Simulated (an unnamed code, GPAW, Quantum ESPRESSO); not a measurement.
## Angle-resolved view of monolayer ZnCl2

How far below the vacuum do the levels of monolayer ZnCl2 lie, and where along the normal do they sit?

Program: unnamed code, Quantum ESPRESSO 7.5 and GPAW 26.7.0. Level of theory: DFT, PBEsol, plane-wave PAW, default files, scalar-relativistic, in the first sound run; inputs show where later runs differ. Results are calculated unless marked as measured.

The database entry behind the starting cell has ideal inner coordinates that were not refined, so it need not match the best structure at ambient conditions.

## (1) Starting point

Symmetry: P4_2/nmc, No. 137, tetragonal system. The conventional cell has a = 3.700 Å, b = 3.700 Å, c = 10.670 Å, α = 90.00°, β = 90.00°, γ = 90.00°. Zn has 4 Cl at 2.28 Å nearest. Cl has 2 Zn at 2.28 Å nearest. Farther neighbours and most contacts between anions are not listed.

As a file:

```cif
data_structure
_symmetry_space_group_name_H-M 'P4_2/nmc:1'
_symmetry_Int_Tables_number 137
_cell_length_a 3.7000
_cell_length_b 3.7000
_cell_length_c 10.6700
_cell_angle_alpha 90.000
_cell_angle_beta 90.000
_cell_angle_gamma 90.000
_cell_volume 146.07
loop_
_atom_site_label
_atom_site_type_symbol
_atom_site_symmetry_multiplicity
_atom_site_Wyckoff_symbol
_atom_site_fract_x
_atom_site_fract_y
_atom_site_fract_z
_atom_site_occupancy
Zn1 Zn 2 a 0.50000 0.50000 0.50000 1
Cl1 Cl 4 d 0.50000 0.00000 0.87500 1
```

## (2) The crystal that the slab is cut from

The crystal itself, as given and without relaxation, is the reference for what the surface changes.

input.yaml reads:

```yaml
crystal:
  lattice:
    - [3.7, 0.0, 0.0]
    - [0.0, 3.7, 0.0]
    - [0.0, 0.0, 10.67]
  atoms:
    - { symbol: Zn, position: [0.5, 0.5, 0.5] }
    - { symbol: Zn, position: [0.0, 0.0, 0.0] }
    - { symbol: Cl, position: [0.5, 0.0, 0.875] }
    - { symbol: Cl, position: [0.5, 0.0, 0.375] }
    - { symbol: Cl, position: [0.0, 0.5, 0.625] }
    - { symbol: Cl, position: [0.0, 0.5, 0.125] }
kpoints:
  mp_grid: { grid: [6, 6, 2] }
scf:
  occupations: { method: fermi_dirac, width: 0.02 }
  n_extra_bands: 4
hamiltonian:
  xc: pbesol
  pseudopotentials: { kind: paw }
output:
  forces: true
  stress: true
```

Started as:

```sh
$ dft run input.yaml --threads 4 --pin off --max-ram 12288MiB --backend cpu --events-out ev --progress --plain --runs-dir out
```

Then come: relaxing the atoms; layer-resolved bands, DOS and potential; with spin–orbit coupling; the same cell in Quantum ESPRESSO; quantum ESPRESSO: planar potential; projected DOS and spectra; quantum ESPRESSO: bands; the same cell in GPAW; GPAW with atomic orbitals; GPAW: spin–orbit coupling; the programs side by side. Settings of the main run: cutoff 420 eV, 8×8×1 k-mesh, Fermi-Dirac occupations, smearing width 0.02 eV, photon energies (21.2, 60, 100, 1486.7, 8047.8) eV, gaussian fwhm 0.6 eV, lorentzian fwhm at zero 0.2 eV, lorentzian slope 0.03 eV per eV, sample temperature 77 K, light linear, emission gaussian fwhm 0.8 eV, emission angle 75 deg from the normal, DOS method Gaussian, spectral half width 0.2 eV, supercell matrix ([1, 0, 0], [0, 1, 0], [0, 0, 1]), primitive lattice ([3.7, 0.0, 0.0], [0.0, 3.7, 0.0], [0.0, 0.0, 17.6675]) Å, paw.

Q: Predict the ionisation potential and electron affinity (Kohn–Sham).

The most electronegative element, Cl, holds 92 % of the projected states in the top 2.5 eV of the filled bands, while the other elements hold 73 % at the bottom of the empty ones. The valence top of monolayer ZnCl2 lies 7.76 eV below the vacuum and the lowest empty level 3.46 eV without spin–orbit coupling (7.73 and 3.46 eV with it). The gap on the path is direct at Γ.

| Property | Result |
| --- | --- |
| ionisation potential | 7.76 eV |
| electron affinity (Kohn–Sham) | 3.46 eV |

The scalar-relativistic gap is 0.60 eV wider than in the crystal as given, the usual direction, since the bands that disperse along the stacking narrow in few sheets; relaxation of the sheet may add to it. At 21.2 eV the valence spectrum has its highest listed peaks within 10.8 eV at 0.8 eV (Cl 3p) and 5.0 eV (Cl 3p). At 1486.7 eV the valence spectrum has its highest listed peaks within 13 eV at 0.8 eV (Cl 3p) and 4.9 eV (Zn 3d). The shell named is the one with most of the intensity, cross sections included, not always the one with most states there. In the main run, from 1486.7 eV towards hard X-rays the Cl 3s share grows by 47 points, as its cross section falls more slowly with photon energy than those of the shells it gains on. With spin-orbit coupling on, the ionisation potential moves from 7.76 to 7.73 eV. The plane-wave programs agree on the ionisation potential, upper face to 0.01 eV. Over the 12 levels in this table, those of QE differ from the unnamed code's by 0.001 eV on average and 0.003 eV at most, matching each to the nearest level within 0.3 eV. Over the 12 levels in this table, those of GPAW differ from the unnamed code's by 0.001 eV on average and 0.003 eV at most, matching each to the nearest level within 0.3 eV. Over the 12 levels in this table, those of GPAW LCAO differ from the unnamed code's by 0.018 eV on average and 0.055 eV at most, matching each to the nearest level within 0.3 eV. The in-plane lattice is the parent's, not this functional's own, and band edges are sensitive to such strain. Semilocal functionals put filled localised shells such as Zn 3d too near the top of the filled states. The affinity uses the Kohn–Sham gap, which is too small, so the true affinity is lower and the true ionisation potential usually higher.

Wall times in the study that this comes from, which may hold more runs than are used here (ZnCl2), on shared hosts:

| program | run | level | atoms | k-mesh | cutoff | hardware | wall time |
| --- | --- | --- | --- | --- | --- | --- | --- |
| unnamed code | SCF | PBEsol | 6 | 6×6×2 | 420 eV | 4 threads of AMD EPYC 9R14 (Zen 4) | 2.5 s |
| unnamed code | relaxation of atoms | PBEsol+D3(BJ) | 3 | 6×6×1 | 420 eV | 4 threads of AMD EPYC 9R14 (Zen 4) | 1.6 s |
| unnamed code | SCF, states at listed k-points, fields at the nuclei and DOS | PBEsol | 3 | 8×8×1 | 420 eV | 4 threads of AMD EPYC 9R14 (Zen 4) | 4.2 s |
| unnamed code | SCF and bands | PBEsol, spin-orbit | 3 | 8×8×1 | 420 eV | 4 threads of AMD EPYC 9R14 (Zen 4) | 27 s |

Each time is that of one step. Some steps read the files of earlier runs, which need not all be listed here.

[Logs are printed without paths, hosts, clocks, repeated set-up lines and the standing remarks that a program may print on its own settings, such as how far it seeks lower states.]

[Hosts, paths, dates, database ids (printed as entryN), source tags and the programs' standing remarks are cut or masked in the printed files.]

[Maps of the electrostatic potential energy from the unnamed code leave out the sawtooth potential of an applied field or a dipole correction, so their vacuum need not be flat; work functions include it.]
